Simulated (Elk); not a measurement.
## Which kernel shows the exciton? All-electron spectra of BaF2 (Frankdicksonite)

Aim: the absorption spectrum of BaF2 (Frankdicksonite) from independent particles, RPA, two TDDFT kernels and the Bethe-Salpeter equation.

Calculated with Elk 11.2.3 (patched build); PBE with a scissors shift, linear response and BSE, all-electron APW+lo.

## (1) The starting structure

Symmetry: Fm-3m, No. 225, cubic system. Conventional cell: a = 6.200 Å, b = 6.200 Å, c = 6.200 Å, α = 90.00°, β = 90.00°, γ = 90.00°. Nearest to Ba lie 8 F at 2.68 Å. F has 4 Ba at 2.68 Å nearest. Farther neighbours and most contacts between anions are not listed.

The cell and positions come from the Crystallography Open Database and are kept as given unless a step says otherwise. Spin-orbit coupling is left out unless a step names it.

## (2) Ground state

The input, elk.in:

```
tasks
  0

xctype
  20

rgkmax
  8.5

gmaxvr
  18.0

lmaxapw
  10

lmaxo
  8

nxlo
  2

lorbcnd
  .true.

autolinengy
  .true.

tshift
  .false.

ngridk
  6 6 6

swidth
  0.0005

maxscl
  80

sppath
  './'

avec
  0.0000000000 5.8582454726 5.8582454726
  5.8582454726 0.0000000000 5.8582454726
  5.8582454726 5.8582454726 0.0000000000

atoms
  2
  'Ba.in'
  1
  0.0000000000 0.0000000000 0.0000000000
  'F.in'
  2
  0.2500000000 0.2500000000 0.2500000000
  0.7500000000 0.7500000000 0.7500000000
```

The run is started by

```bash
$ OMP_NUM_THREADS=4 elk > log
```

Numbers of over 12 decimals in the logs are rounded to 6 here.

The log of the run:

```text
┌─────────────────────────┐
│ Elk code version 11.2.3 │
└─────────────────────────┘

All units are atomic (Hartree, Bohr, etc.)

┌─────────────────────────────────────────────────┐
│ Ground-state run starting from atomic densities │
└─────────────────────────────────────────────────┘

Lattice vectors :
   0.000000000       5.858245473       5.858245473
   5.858245473       0.000000000       5.858245473
   5.858245473       5.858245473       0.000000000

Reciprocal lattice vectors :
 -0.5362685241      0.5362685241      0.5362685241
  0.5362685241     -0.5362685241      0.5362685241
  0.5362685241      0.5362685241     -0.5362685241

Unit cell volume      :    402.0987216
Brillouin zone volume :   0.6168888388

Muffin-tin inner radius fraction :   0.1000000000E-01

Nuclei treated as point charges

Species : 1 (Ba)
 parameters loaded from : Ba.in
 name : barium
 nuclear charge    :   -56.00000000
 electronic charge :    56.00000000
 atomic mass :    250331.8071
 muffin-tin radius :    2.800000000
 number of radial points in muffin-tin :   1393
 inner part over the whole radius :   0.9950032293E-02
 number on inner part of muffin-tin    :    996
 approximate nuclear radius :   0.9171481901E-04
 number of mesh points to nuclear radius :    504
 atomic positions (lattice), magnetic fields (Cartesian) :
  1 :   0.00000000  0.00000000  0.00000000    0.00000000  0.00000000  0.00000000

Species : 2 (F)
 parameters loaded from : F.in
 name : fluorine
 nuclear charge    :   -9.000000000
 electronic charge :    9.000000000
 atomic mass :    34631.97045
 muffin-tin radius :    2.000000000
 number of radial points in muffin-tin :    593
 inner part over the whole radius :   0.9949055222E-02
 number on inner part of muffin-tin    :    410
 approximate nuclear radius :   0.5278478738E-04
 number of mesh points to nuclear radius :    175
 atomic positions (lattice), magnetic fields (Cartesian) :
  1 :   0.25000000  0.25000000  0.25000000    0.00000000  0.00000000  0.00000000
  2 :  -0.25000000 -0.25000000 -0.25000000    0.00000000  0.00000000  0.00000000

Total number of atoms per unit cell :    3
Total muffin-tin volume :    158.9729659
 ratio of muffin-tin to unit cell volume :   0.3953580484

Spin treatment :
 spin-unpolarised

Number of Bravais lattice symmetries :   48
Number of crystal symmetries         :   48
Crystal has inversion symmetry
Real symmetric eigensolver will be used

k-point grid :      6     6     6
k-point offset :    0.000000000       0.000000000       0.000000000
k-point set is reduced with full crystal symmetry group
Total number of k-points :       16

Muffin-tin radius times maximum |G+k| :    8.500000000
 using average radius
Maximum |G+k| for APW functions       :    3.750000000
Maximum (1/2)|G+k|²                   :    7.031250000
Maximum |G| for potential and density :    18.00000000
[...]
electron kinetic            :      8890.7133670066
 core electron kinetic       :      8572.7070970878
 Coulomb                     :     -17010.778270264
 Coulomb potential           :     -13714.007772512
 nuclear-nuclear             :     -721.80804143732
 electron-nuclear            :     -18875.785129451
 Hartree                     :      2586.8149006240
 Madelung                    :     -10153.774384008
 xc potential                :     -298.17511914825
 exchange                    :     -216.06778539664
 correlation                 :     -3.672326
 electron entropic           :    -0.11897726344388E-11
 total energy                :     -8339.8050146716

Difference between fixed linearisation and Fermi energies (dlefe) :  -0.8757736786E-01

Density of states at Fermi energy :   0.2000259511E-06
 (states/Hartree/unit cell)

Estimated indirect band gap :   0.3148468480
 from k-point 14 to k-point 1
Estimated direct band gap   :   0.3193871697
 at k-point 1

Charges :
 core                        :    40.00000000
 valence                     :    34.00000000
 interstitial                :    1.992414105
 muffin-tins (core leakage)
  species : 1 (Ba)
   atom 1                    :    53.52522747     (  0.5120464671E-05)
  species : 2 (F)
   atom 1                    :    9.241179211     ( -0.2954243681E-06)
   atom 2                    :    9.241179211     ( -0.2954243681E-06)
 total in muffin-tins        :    72.00758589
 total calculated charge     :    74.00029453
 total charge                :    74.00000000
 error                       :   0.2945302978E-03

[... loops left out ...]

┌──────────────────┐
│ Loop number : 17 │
└──────────────────┘

Energies :
 Fermi                       :     0.42644297562924E-01
 sum of occupied eigenvalues :     -5109.5471084506
 electron kinetic            :      8888.0500352630
 core electron kinetic       :      8572.3695118416
 Coulomb                     :     -17008.187016852
 Coulomb potential           :     -13711.635241884
 nuclear-nuclear             :     -721.80804143732
 electron-nuclear            :     -18872.521002886
 Hartree                     :      2586.1420274716
 Madelung                    :     -10152.369395910
 xc potential                :     -285.96190182944
 exchange                    :     -215.61514674712
 correlation                 :     -3.670349
 electron entropic           :    -0.11736986157692E-11
 total energy                :     -8339.4224771281

Difference between fixed linearisation and Fermi energies (dlefe) :  -0.1218998248

Density of states at Fermi energy :   0.2000378392E-06
 (states/Hartree/unit cell)

Estimated indirect band gap :   0.2517512450
 from k-point 9 to k-point 1
Estimated direct band gap   :   0.2545368399
 at k-point 1

Charges :
 core                        :    40.00000000
 valence                     :    34.00000000
 interstitial                :    2.257019957
 muffin-tins (core leakage)
  species : 1 (Ba)
   atom 1                    :    53.69317381     (  0.5062419817E-05)
  species : 2 (F)
   atom 1                    :    9.024903116     ( -0.2954228795E-06)
   atom 2                    :    9.024903116     ( -0.2954228795E-06)
 total in muffin-tins        :    71.74298004
 total calculated charge     :    74.00028662
 total charge                :    74.00000000
 error                       :   0.2866198973E-03

┌──────────────────────────────┐
│ Self-consistent loop stopped │
└──────────────────────────────┘

Wrote STATE.OUT
```

Wall time 19 s (4 threads of Arm Neoverse V2, shared host); peak memory 0.24 GiB; 56 s of CPU time.

Gap 6.85 eV, least direct gap 6.93 eV on this mesh.

## (3) TB09 potential

The TB09 potential is fitted to give wider gaps than a GGA at the cost of a density functional; the difference of the two least direct gaps sets the scissors shift.

elk.in: that of step 2 with these lines changed.

```diff
@@ -4,3 +4,3 @@
 xctype
-  20
+  100 208 12
 
@@ -18,9 +18,3 @@
 
-nxlo
-  2
-
 lorbcnd
-  .true.
-
-autolinengy
   .true.
@@ -37,3 +31,12 @@
 maxscl
-  80
+  35
+
+mixtype
+  3
+
+epspot
+  1.e-5
+
+epsengy
+  1.0
```

The run is started by

```bash
$ OMP_NUM_THREADS=4 elk > log
```

The log of the run:

```text
┌─────────────────────────┐
│ Elk code version 11.2.3 │
└─────────────────────────┘

All units are atomic (Hartree, Bohr, etc.)

┌─────────────────────────────────────────────────┐
│ Ground-state run starting from atomic densities │
└─────────────────────────────────────────────────┘

Lattice vectors :
   0.000000000       5.858245473       5.858245473
   5.858245473       0.000000000       5.858245473
   5.858245473       5.858245473       0.000000000

Reciprocal lattice vectors :
 -0.5362685241      0.5362685241      0.5362685241
[...]
muffin-tins (core leakage)
  species : 1 (Ba)
   atom 1                    :    53.74244806     (  0.4481490969E-05)
  species : 2 (F)
   atom 1                    :    9.214600060     ( -0.2954290448E-06)
   atom 2                    :    9.214600060     ( -0.2954290448E-06)
 total in muffin-tins        :    72.17164818
 total calculated charge     :    74.00034251
 total charge                :    74.00000000
 error                       :   0.3425139543E-03

Tran-Blaha '09 constant c :    1.479846318

┌──────────────────────────────┐
│ Self-consistent loop stopped │
└──────────────────────────────┘

Wrote STATE.OUT
[key lines of the parts left out:]
total energy                :     -8119.4330676455
```

Wall time 69 s (4 threads); peak memory 0.31 GiB.

Gap 9.58 eV, least direct gap 9.73 eV on this mesh. The potential's own target was not met, but the gap had settled. The shift taken is 2.799 eV.

## (4) Shifted mesh for spectra

Spectra converge faster on a mesh shifted off the symmetry points, so the states are solved again there.

elk.in: that of step 3 with these lines changed.

```diff
@@ -4,3 +4,3 @@
 xctype
-  100 208 12
+  20
 
@@ -18,3 +18,9 @@
 
+nxlo
+  2
+
 lorbcnd
+  .true.
+
+autolinengy
   .true.
@@ -25,3 +31,3 @@
 ngridk
-  6 6 6
+  4 4 4
 
@@ -31,12 +37,9 @@
 maxscl
-  35
+  80
 
-mixtype
-  3
+vkloff
+  0.05 0.15 0.25
 
-epspot
-  1.e-5
-
-epsengy
-  1.0
+nempty
+  10
```

The run is started by

```bash
$ OMP_NUM_THREADS=4 elk > log
```

The log of the run:

```text
┌─────────────────────────┐
│ Elk code version 11.2.3 │
└─────────────────────────┘

All units are atomic (Hartree, Bohr, etc.)

┌─────────────────────────────────────────────────┐
│ Ground-state run starting from atomic densities │
└─────────────────────────────────────────────────┘

Lattice vectors :
   0.000000000       5.858245473       5.858245473
   5.858245473       0.000000000       5.858245473
   5.858245473       5.858245473       0.000000000

Reciprocal lattice vectors :
 -0.5362685241      0.5362685241      0.5362685241
[...]
interstitial                :    2.257042276
 muffin-tins (core leakage)
  species : 1 (Ba)
   atom 1                    :    53.69317348     (  0.5062432763E-05)
  species : 2 (F)
   atom 1                    :    9.024892124     ( -0.2954232108E-06)
   atom 2                    :    9.024892124     ( -0.2954232108E-06)
 total in muffin-tins        :    71.74295772
 total calculated charge     :    74.00029324
 total charge                :    74.00000000
 error                       :   0.2932366940E-03

┌──────────────────────────────┐
│ Self-consistent loop stopped │
└──────────────────────────────┘

Wrote STATE.OUT
[key lines of the parts left out:]
total energy                :     -8339.4224659609
```

It took 54 s on 4 threads; peak memory 0.27 GiB.

Gap 6.90 eV, least direct gap 7.00 eV on this mesh.

## (5) Independent particles

The simplest spectrum: a sum over transitions, no local fields.

elk.in: that of step 4 with these lines changed.

```diff
@@ -1,3 +1,4 @@
 tasks
-  0
+  120
+  121
 
@@ -33,8 +34,2 @@
 
-swidth
-  0.0005
-
-maxscl
-  80
-
 vkloff
@@ -44,2 +39,20 @@
   10
+
+swidth
+  0.00551
+
+scissor
+  0.10286
+
+gmaxrf
+  2.5
+
+wplot
+  374 100 0
+  0.0 0.6881
+
+optcomp
+  1 1
+  2 2
+  3 3
```

The run is started by

```bash
$ OMP_NUM_THREADS=4 elk > log
```

The log of the run:

```text
┌─────────────────────────────────┐
│ Elk code version 11.2.3 started │
└─────────────────────────────────┘

Info(readinput): the functional depends on the density's gradient
 muffin-tin radial points multiplied by    2.00000
 (not where nrmtscf is given)

┌────────────────────┐
│ Current task : 120 │
└────────────────────┘

Info(genpmat): 1 of 64 k-points
Info(genpmat): 4 of 64 k-points
[... further progress lines ...]

Info(writepmat):
 momentum matrix elements written to file PMAT.OUT

┌────────────────────┐
│ Current task : 121 │
└────────────────────┘
Info(dielectric): 1 of 64 k-points
Info(dielectric): 2 of 64 k-points
[... further progress lines ...]

Info(dielectric):
 dielectric tensor written to EPSILON_ij.OUT
 optical conductivity written to SIGMA_ij.OUT
 for components
  i = 1, j = 1
  i = 2, j = 2
  i = 3, j = 3

┌──────────────────┐
│ Elk code stopped │
└──────────────────┘
```

Wall time 2.7 s (4 threads); peak memory 0.18 GiB; 9 s of CPU time.

ε(0) = 2.22, tallest peak 4.14 at 12.72 eV.

## (6) RPA with local fields

Local fields come in through the Hartree kernel.

elk.in: that of step 5 with these lines changed.

```diff
@@ -1,4 +1,3 @@
 tasks
-  120
-  121
+  320
 
@@ -47,3 +46,3 @@
 gmaxrf
-  2.5
+  1.5
 
@@ -57,2 +56,5 @@
   3 3
+
+fxctype
+  1
```

The run is started by

```bash
$ OMP_NUM_THREADS=4 elk > log
```

The log of the run:

```text
┌─────────────────────────────────┐
│ Elk code version 11.2.3 started │
└─────────────────────────────────┘

Info(readinput): the functional depends on the density's gradient
 muffin-tin radial points multiplied by    2.00000
 (not where nrmtscf is given)

┌────────────────────┐
│ Current task : 320 │
└────────────────────┘
Info(tddftlr): 1 of 64 k-points
Info(tddftlr): 2 of 64 k-points
[... further progress lines ...]

Info(tddftlr):
 Dielectric tensor written to EPSILON_TDDFT_ij.OUT
 Inverse written to EPSINV_TDDFT_ij.OUT
 Macroscopic part written to EPSM_TDDFT_ij.OUT
 for components
  i = 1, j = 1
  i = 2, j = 2
  i = 3, j = 3

 Faraday angle parameters Δδ and Δβ written to FARADAY.OUT
 MOKE Kerr angle written to KERR_TDDFT.OUT
 Magnetic linear dichroism (MLD) spectrum written to MLD.OUT

 Note that the q-vector is zero and therefore the head of the
 tensor is a 3 × 3 matrix and the wings are 3 × ngrf matrices

┌──────────────────┐
│ Elk code stopped │
└──────────────────┘
```

Wall time 9.9 s (4 threads); peak memory 0.19 GiB.

ε(0) = 2.09, tallest peak 3.98 at 12.72 eV.

## (7) Bootstrap kernel

The bootstrap kernel is long-ranged and tied to the screening, and can bind an exciton.

elk.in: that of step 6 with these lines changed.

```diff
@@ -58,3 +58,3 @@
 fxctype
-  1
+  210
```

The run is started by

```bash
$ OMP_NUM_THREADS=4 elk > log
```

The log of the run:

```text
┌─────────────────────────────────┐
│ Elk code version 11.2.3 started │
└─────────────────────────────────┘

Info(readinput): the functional depends on the density's gradient
 muffin-tin radial points multiplied by    2.00000
 (not where nrmtscf is given)

┌────────────────────┐
│ Current task : 320 │
└────────────────────┘
Info(tddftlr): 1 of 64 k-points
Info(tddftlr): 3 of 64 k-points
[... further progress lines ...]
Info(tddftlr): done 10 bootstrap iterations
 head of matrix v⁻¹⸍² f_xc v⁻¹⸍² :   0.3274387817
  multiplied by -4π gives α :   -4.114717084
Info(tddftlr): done 20 bootstrap iterations
 head of matrix v⁻¹⸍² f_xc v⁻¹⸍² :   0.3272966142
  multiplied by -4π gives α :   -4.112930554

Info(tddftlr):
 Dielectric tensor written to EPSILON_TDDFT_ij.OUT
 Inverse written to EPSINV_TDDFT_ij.OUT
 Macroscopic part written to EPSM_TDDFT_ij.OUT
 for components
  i = 1, j = 1
  i = 2, j = 2
  i = 3, j = 3

 Faraday angle parameters Δδ and Δβ written to FARADAY.OUT
 MOKE Kerr angle written to KERR_TDDFT.OUT
 Magnetic linear dichroism (MLD) spectrum written to MLD.OUT

 Note that the q-vector is zero and therefore the head of the
 tensor is a 3 × 3 matrix and the wings are 3 × ngrf matrices

┌──────────────────┐
│ Elk code stopped │
└──────────────────┘
```

The job ended after 10 s (4 threads; peak memory 0.19 GiB).

ε(0) = 2.58, tallest peak 8.17 at 10.61 eV.

## (8) Adiabatic LDA kernel

A local kernel lacks the 1/q² term that binds excitons in a solid.

elk.in: that of step 7 with these lines changed.

```diff
@@ -58,3 +58,3 @@
 fxctype
-  210
+  3
```

The run is started by

```bash
$ OMP_NUM_THREADS=4 elk > log
```

The log of the run:

```text
┌─────────────────────────────────┐
│ Elk code version 11.2.3 started │
└─────────────────────────────────┘

Info(readinput): the functional depends on the density's gradient
 muffin-tin radial points multiplied by    2.00000
 (not where nrmtscf is given)

┌────────────────────┐
│ Current task : 320 │
└────────────────────┘
Info(tddftlr): 1 of 64 k-points
Info(tddftlr): 2 of 64 k-points
[... further progress lines ...]

Info(tddftlr):
 Dielectric tensor written to EPSILON_TDDFT_ij.OUT
 Inverse written to EPSINV_TDDFT_ij.OUT
 Macroscopic part written to EPSM_TDDFT_ij.OUT
 for components
  i = 1, j = 1
  i = 2, j = 2
  i = 3, j = 3

 Faraday angle parameters Δδ and Δβ written to FARADAY.OUT
 MOKE Kerr angle written to KERR_TDDFT.OUT
 Magnetic linear dichroism (MLD) spectrum written to MLD.OUT

 Note that the q-vector is zero and therefore the head of the
 tensor is a 3 × 3 matrix and the wings are 3 × ngrf matrices

┌──────────────────┐
│ Elk code stopped │
└──────────────────┘
```

It took 12 s on 4 threads; peak memory 0.19 GiB.

ε(0) = 2.16, tallest peak 4.22 at 12.72 eV.

## (9) Inverse dielectric matrix

The static inverse dielectric matrix screens the electron-hole attraction in the next steps.

elk.in: that of step 8 with these lines changed.

```diff
@@ -1,3 +1,3 @@
 tasks
-  320
+  180
 
@@ -46,3 +46,3 @@
 gmaxrf
-  1.5
+  2.5
 
@@ -56,5 +56,2 @@
   3 3
-
-fxctype
-  3
```

The run is started by

```bash
$ OMP_NUM_THREADS=4 elk > log
```

The log of the run:

```text
┌─────────────────────────────────┐
│ Elk code version 11.2.3 started │
└─────────────────────────────────┘

Info(readinput): the functional depends on the density's gradient
 muffin-tin radial points multiplied by    2.00000
 (not where nrmtscf is given)

┌────────────────────┐
│ Current task : 180 │
└────────────────────┘

Info(epsinv): 1 of 8 q-points
Info(epsinv): 2 of 8 q-points
[... further progress lines ...]

Info(writeepsinv):
 inverse RPA dielectric function, ϵ⁻¹(G,G',q,w), written to EPSINV.OUT

┌──────────────────┐
│ Elk code stopped │
└──────────────────┘
```

The job ended after 3 min (4 threads; peak memory 0.19 GiB).

[end of part 1 of 2]

[Paths, hosts, dates, memory and timing lines, banners, echoed tables and standing remarks are left out of the program output.]

[Logs are printed without paths, hosts, clocks, repeated set-up lines and the standing remarks that a program may print on its own settings, such as how far it seeks lower states.]

[Runs of the session that timed out or met a known fault of the program may be left out.]

[Hosts, paths, dates, database ids (printed as entryN), source tags and the programs' standing remarks are cut or masked in the printed files.]
